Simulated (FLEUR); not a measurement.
**EuO: parallel and opposed starts**

Aim: find out whether EuO carries moments, and which collinear order costs least.

Calculated with FLEUR MaX-R8.1; LDA (VWN) with U = 4.02 eV, J = 0.7 eV on Eu f; all-electron FLAPW, Dirac cores, scalar-relativistic bands.

## 1. Starting point

Symmetry: Fm-3m, No. 225, cubic system. The conventional cell has a = 5.144 Å, b = 5.144 Å, c = 5.144 Å, α = 90.00°, β = 90.00°, γ = 90.00°. Eu has 6 O at 2.57 Å nearest. Nearest to O lie 6 Eu at 2.57 Å. Farther neighbours and most contacts between anions are not listed.

Coordinates:

```xyz
2
Lattice="0.0000 2.5720 2.5720 2.5720 0.0000 2.5720 2.5720 2.5720 0.0000" Properties=species:S:1:pos:R:3 pbc="T T T"
Eu    0.0000    0.0000    0.0000
O     2.5720    2.5720    2.5720
```

## 2. Run 1 (ferro +)

The parallel start is the test of whether parallel moments hold. The U counters the self-interaction that shrinks the moments of a localised shell.

The file n_mmp_mat seeds the f occupations with whole cubic orbitals by Hund's first rule, so that the U acts from the first pass. inpgen writes inp.xml from crystal.txt; cutoffs, mixing, functional, smearing and local orbitals are then set in the file. The k list default-1 (kpts.xml, not shown) is a Γ-centred 8×8×8 mesh; where the ranks do not divide the number of points, some are split in two of half the weight.

Contents of inp.xml:

```
<?xml version="1.0" encoding="UTF-8" standalone="no"?>
<fleurInput fleurInputVersion="0.39">
   <comment>
      EuO
   </comment>
   <calculationSetup>
      <cutoffs Kmax="3.6" Gmax="10.8" GmaxXC="10.8" numbands="0"/>
      <scfLoop itmax="130" minDistance="0.0001" maxIterBroyd="15" imix="Anderson" alpha="0.05" precondParam="0.0" spinf="2.0" sdNocoIR="T"/>
      <coreElectrons ctail="T" frcor="F" kcrel="0" coretail_lmax="0"/>
      <xcFunctional name="vwn" relativisticCorrections="F"/>
      <magnetism jspins="2"/>
      <soc l_soc="F" theta="0.0" phi="0.0" spav="F"/>
      <expertModes spex="0" secvar="F"/>
      <geometryOptimization l_f="F" forcealpha="1.0" forcemix="BFGS" epsdisp="0.00001" epsforce="0.00001"/>
      <ldaU l_linMix="F" mixParam="0.05" spinf="1.0"/>
   </calculationSetup>
   <cell>
      <bzIntegration valenceElectrons="23.0" mode="hist" fermiSmearingEnergy="0.00110248">
         <kPointListSelection listName="default-1"/>
         <xi:include xmlns:xi="http://www.w3.org/2001/XInclude" href="kpts.xml"> </xi:include>
      </bzIntegration>
      <xi:include xmlns:xi="http://www.w3.org/2001/XInclude" href="sym.xml"> </xi:include>
      <bulkLattice scale="1.0">
         <bravaisMatrix>
            <row-1>    0.0000000000000000     4.8602811061649698     4.8602811061649698</row-1>
            <row-2>    4.8602811061649698     0.0000000000000000     4.8602811061649698</row-2>
            <row-3>    4.8602811061649698     4.8602811061649698     0.0000000000000000</row-3>
         </bravaisMatrix>
      </bulkLattice>
   </cell>
   <atomSpecies>
      <species name="Europium (7.000" element="Eu" atomicNumber="63">
         <mtSphere radius="2.8" gridPoints="925" logIncrement="0.014"/>
         <atomicCutoffs lmax="10" lnonsphr="8"/>
         <electronConfig flipSpins="F">
            <coreConfig>(1s1/2) (2s1/2) (2p1/2) (2p3/2) (3s1/2) (3p1/2) (3p3/2) (4s1/2) (3d3/2) (3d5/2) (4p1/2) (4p3/2) (4d3/2) (4d5/2)</coreConfig>
            <valenceConfig>(5s1/2) (5p1/2) (5p3/2) (6s1/2) (4f5/2) (4f7/2)</valenceConfig>
            <stateOccupation state="(4f5/2)" spinUp="3.0" spinDown="0.0"/>
            <stateOccupation state="(4f7/2)" spinUp="4.0" spinDown="0.0"/>
         </electronConfig>
         <energyParameters s="6" p="6" d="5" f="4"/>
         <ldaU l="3" U="4.02" J="0.7" l_amf="F"/>
         <lo type="SCLO" l="0" n="5" eDeriv="0"/>
         <lo type="SCLO" l="1" n="5" eDeriv="0"/>
      </species>
      <species name="Oxygen (O)" element="O" atomicNumber="8">
         <mtSphere radius="1.71" gridPoints="565" logIncrement="0.019"/>
         <atomicCutoffs lmax="6" lnonsphr="4"/>
         <electronConfig flipSpins="F">
            <coreConfig>(1s1/2)</coreConfig>
            <valenceConfig>(2s1/2) (2p1/2) (2p3/2)</valenceConfig>
            <stateOccupation state="(2p1/2)" spinUp="0.666667" spinDown="0.666667"/>
            <stateOccupation state="(2p3/2)" spinUp="1.333333" spinDown="1.333333"/>
         </electronConfig>
         <energyParameters s="2" p="2" d="3" f="4"/>
      </species>
   </atomSpecies>
   <atomGroups>
      <atomGroup species="Europium (7.000">
         <relPos label="                   1">.0000000000 .0000000000 .0000000000</relPos>
         <force calculate="T" relaxXYZ="TTT"/>
      </atomGroup>
      <atomGroup species="Oxygen (O)">
         <relPos label="                   2">1.000/2.000 1.000/2.000 1.000/2.000</relPos>
         <force calculate="T" relaxXYZ="TTT"/>
      </atomGroup>
   </atomGroups>
   <output dos="F" band="F" slice="F">
      <bandDOS minEnergy="-.5*Htr" maxEnergy="0.5*Htr" sigma="0.015" storeEVData="T"/>
      <plotting iplot="0" polar="F">
         <plot TwoD="T" vec1="  1.0  0.0  0.0" vec2="  0.0  1.0  0.0" vec3="  0.0  0.0  1.0" zero="  0.0  0.0  0.0" file="plot"/>
      </plotting>
      <moessbauerParams electricFieldGradient="F" isomerShift="F" coreHyperfine="F" valenceHyperfine="F"/>
   </output>
</fleurInput>
```

Contents of crystal.txt:

```
EuO
&input film=F cartesian=F /
0.00000000000  2.57195000000  2.57195000000
2.57195000000  0.00000000000  2.57195000000
2.57195000000  2.57195000000  0.00000000000
1.8897261246
1.0 1.0 1.0

2
63 0.00000000000  0.00000000000  0.00000000000 : 7.000
8 0.50000000000  0.50000000000  0.50000000000

&kpt div1=8 div2=8 div3=8 gamma=T /
```

Run with:

```console
> OMP_NUM_THREADS=1 inpgen -f crystal.txt > inpgen.log  # inp.xml is then edited as shown
> OMP_NUM_THREADS=1 mpirun -n 4 fleur_MPI > fleur.log
```

The log of the run:

```text
Welcome to FLEUR        (www.flapw.de)
      MaX-Release 8.1          (www.max-centre.eu)

 ========== k-point set info ==========
 Selected k-point list: default-1
 k-point list type: mesh
 0 x 0 x 0
 Number of k points: 32

 ------------Calculation Setup---------------------------
 Number of MPI-tasks      :            4
 Number of PE/node        :            4
 Number of OMP-threads    :            1
 k-points in parallel     :            4
 pe's per k-point         :            1
 No of k-point loops      :            8
 Eigenvalue solver        :       lapack
 Number of basis functions:          202
 Approximate size of matrices (H+S) per k-point:         0.001 GB
 --------------------------------------------------------
 Iteration:     1   Distance:      23.43378368 me/bohr^3
 Iteration:     2   Distance:      16.83637831 me/bohr^3
 Iteration:     3   Distance:       9.35247374 me/bohr^3
 Iteration:     4   Distance:       6.32012550 me/bohr^3
 Iteration:     5   Distance:       5.56860371 me/bohr^3
 Iteration:     6   Distance:       4.50528908 me/bohr^3
 Iteration:     7   Distance:       1.33470174 me/bohr^3
 Iteration:     8   Distance:       1.45044396 me/bohr^3
 Iteration:     9   Distance:       0.90466847 me/bohr^3
 Iteration:    10   Distance:       0.21168606 me/bohr^3
 Iteration:    11   Distance:       0.08228478 me/bohr^3
 Iteration:    12   Distance:       0.07352502 me/bohr^3
 Iteration:    13   Distance:       0.01422733 me/bohr^3
 Iteration:    14   Distance:       0.01134132 me/bohr^3
 Iteration:    15   Distance:       0.00175806 me/bohr^3
 Iteration:    16   Distance:       0.00146477 me/bohr^3
 Iteration:    17   Distance:       0.00074925 me/bohr^3
 Iteration:    18   Distance:       0.00034005 me/bohr^3
 Iteration:    19   Distance:       0.00010549 me/bohr^3
 Iteration:    20   Distance:       0.00004306 me/bohr^3

 ********************************************************************
 Run finished successfully
 Stop message:
   all done
 ********************************************************************

--- out.xml (last complete iteration) ---
<iteration numberForCurrentRun="   20" overallNumber="   20">
         [... left out ...]
         <bandgap value="0.0233955317" units="eV"/>
         <sumValenceSingleParticleEnergies value="-1.7088364595" units="Htr"/>
         <FermiEnergy value="0.3211014224" units="Htr"/>
         <valenceDensity>
            <mtCharges spin="1">
               <mtCharge atomType="1" total="11.0850277" s="1.0489954" p="2.9528760" d="0.2705293" f="6.8034702"/>
               <mtCharge atomType="2" total="2.6434071" s="0.8224037" p="1.8153792" d="0.0048257" f="0.0006739"/>
            </mtCharges>
            <mtCharges spin="2">
               <mtCharge atomType="1" total="4.1817685" s="1.0400902" p="2.9201075" d="0.1724565" f="0.0399315"/>
               <mtCharge atomType="2" total="2.7334762" s="0.8280487" p="1.9032729" d="0.0017628" f="0.0003206"/>
            </mtCharges>
            <spinDependentCharge spin="1" total="15.0000000" interstitial="1.2715651" mtSpheres="13.7284349"/>
            <spinDependentCharge spin="2" total="8.0000000" interstitial="1.0847553" mtSpheres="6.9152447"/>
            <totalCharge value="23.0000000000"/>
         </valenceDensity>
         [... left out ...]
         <allElectronCharges>
            <spinDependentCharge spin="1" total="39.0000000" interstitial="1.2715741" mtSpheres="37.7284259"/>
            <spinDependentCharge spin="2" total="32.0000000" interstitial="1.0847662" mtSpheres="30.9152338"/>
            <totalCharge value="70.9999999921"/>
         </allElectronCharges>
         <magneticMomentsInMTSpheres units="muBohr">
            <globalMagMoment atomType="1" vec="0.00000   0.00000   6.90326"/>
            <localMagMoment atomType="1" vec="0.00000   0.00000   6.90326"/>
            <globalMagMoment atomType="2" vec="0.00000   0.00000  -0.09007"/>
            <localMagMoment atomType="2" vec="0.00000   0.00000  -0.09007"/>
         </magneticMomentsInMTSpheres>
         <moessbauerParams unitsHFF="kG" unitsIS="e/bohr^3" unitsEFG="Htr/bohr^2">
         </moessbauerParams>
         <totalEnergy value="   -10920.0545629455" units="Htr">
            <sumOfEigenvalues value="    -6702.9648899859">
               <coreElectrons value="-6701.2560535265"/>
               <valenceElectrons value="-1.7088364595"/>
            </sumOfEigenvalues>
            <densityCoulombPotentialIntegral value="-18242.9640090604"/>
            <densityEffectivePotentialIntegral value="-18567.1651370346"/>
            <chargeDenXCDenIntegral value="-244.3860806544"/>
            <FockExchangeEnergyValence value="0.0000000000"/>
            <FockExchangeEnergyCore value="0.0000000000"/>
            <atomTypeDependentContributions atomType="1">
               <electronNucleiInteractionDifferentMTs value="13299.1341281871"/>
               <MadelungTerm value="-28.5756317361"/>
            </atomTypeDependentContributions>
            <atomTypeDependentContributions atomType="2">
               <electronNucleiInteractionDifferentMTs value="88.1794688336"/>
               <MadelungTerm value="-2.9009204624"/>
            </atomTypeDependentContributions>
            <dftUCorrection value="-0.4034244096"/>
            <tkbTimesEntropy value="0.0000490559"/>
            <freeEnergy value="-10920.0546120014"/>
            <extrapolationTo0K value="-10920.0545874734"/>
         </totalEnergy>
         <ldaUDensityMatrix>
            <densityMatrixFor spin="1" atomType="1" uIndex="1" l="3" U="4.02000000" J="0.70000000">
               (+0.97293,+0.00000) (+0.00000,+0.00000) (+0.00000,+0.00000) (+0.00000,+0.00000) (-0.00360,+0.00000) (+0.00000,+0.00000) (+0.00000,+0.00000)
               (+0.00000,+0.00000) (+0.96895,+0.00000) (+0.00000,+0.00000) (+0.00000,+0.00000) (+0.00000,+0.00000) (+0.00862,+0.00000) (+0.00000,+0.00000)
               (+0.00000,+0.00000) (+0.00000,+0.00000) (+0.97479,+0.00000) (+0.00000,+0.00000) (+0.00000,+0.00000) (+0.00000,+0.00000) (-0.00360,+0.00000)
               (+0.00000,+0.00000) (+0.00000,+0.00000) (+0.00000,+0.00000) (+0.97014,+0.00000) (+0.00000,+0.00000) (+0.00000,+0.00000) (+0.00000,+0.00000)
               (-0.00360,+0.00000) (+0.00000,+0.00000) (+0.00000,+0.00000) (+0.00000,+0.00000) (+0.97479,+0.00000) (+0.00000,+0.00000) (+0.00000,+0.00000)
               (+0.00000,+0.00000) (+0.00862,+0.00000) (+0.00000,+0.00000) (+0.00000,+0.00000) (+0.00000,+0.00000) (+0.96895,+0.00000) (+0.00000,+0.00000)
               (+0.00000,+0.00000) (+0.00000,+0.00000) (-0.00360,+0.00000) (+0.00000,+0.00000) (+0.00000,+0.00000) (+0.00000,+0.00000) (+0.97293,+0.00000)
            </densityMatrixFor>
            <densityMatrixFor spin="2" atomType="1" uIndex="1" l="3" U="4.02000000" J="0.70000000">
               (+0.00756,+0.00000) (+0.00000,+0.00000) (+0.00000,+0.00000) (+0.00000,+0.00000) (+0.00358,+0.00000) (+0.00000,+0.00000) (+0.00000,+0.00000)
               (+0.00000,+0.00000) (+0.00153,+0.00000) (+0.00000,+0.00000) (+0.00000,+0.00000) (+0.00000,+0.00000) (+0.00141,+0.00000) (+0.00000,+0.00000)
               (+0.00000,+0.00000) (+0.00000,+0.00000) (+0.00571,+0.00000) (+0.00000,+0.00000) (+0.00000,+0.00000) (+0.00000,+0.00000) (+0.00358,+0.00000)
               (+0.00000,+0.00000) (+0.00000,+0.00000) (+0.00000,+0.00000) (+0.01033,+0.00000) (+0.00000,+0.00000) (+0.00000,+0.00000) (+0.00000,+0.00000)
               (+0.00358,+0.00000) (+0.00000,+0.00000) (+0.00000,+0.00000) (+0.00000,+0.00000) (+0.00571,+0.00000) (+0.00000,+0.00000) (+0.00000,+0.00000)
               (+0.00000,+0.00000) (+0.00141,+0.00000) (+0.00000,+0.00000) (+0.00000,+0.00000) (+0.00000,+0.00000) (+0.00153,+0.00000) (+0.00000,+0.00000)
               (+0.00000,+0.00000) (+0.00000,+0.00000) (+0.00358,+0.00000) (+0.00000,+0.00000) (+0.00000,+0.00000) (+0.00000,+0.00000) (+0.00756,+0.00000)
            </densityMatrixFor>
         </ldaUDensityMatrix>
         <ldaUDensityMatrixConvergence>
            <distance spin="1" distance="0.000000"/>
            <distance spin="2" distance="0.000000"/>
         </ldaUDensityMatrixConvergence>
         <densityConvergence units="me/bohr^3">
            <chargeDensity spin="1" distance="0.0000261470"/>
            <chargeDensity spin="2" distance="0.0000223675"/>
            <overallChargeDensity distance="0.0000226744"/>
            <spinDensity distance="0.0000430560"/>
         </densityConvergence>
      </iteration>
```

The job ended after 14 s (4 MPI ranks of Arm Neoverse N1, shared host; peak memory 0.2 GiB; 57 s of CPU time).

Numbers from this step:

```yaml
free_energy: -297149.8239 eV
program_s_band_gap_on_this_mesh_in_a_metal_only_a_level_spacing: 0.02340 eV
magnetization: 7 μB
final_state: ferromagnetic, with opposed induced moments
largest_moment: 6.903 μB
```

After 20 cycles the largest moment stands at 6.90 μB.

[end of part 1 of 2]

[Logs and program files are shortened in this print: banners, set-up blocks, solver, clock and traceback lines can be left out without a mark of their own.]

[Logs are printed without paths, hosts, clocks, repeated set-up lines and the standing remarks that a program may print on its own settings, such as how far it seeks lower states.]

[Hosts, paths, dates, database ids (printed as entryN), source tags and the programs' standing remarks are cut or masked in the printed files.]

[Where a cell is said to come from a database of computed structures, the database is the Materials Project.]
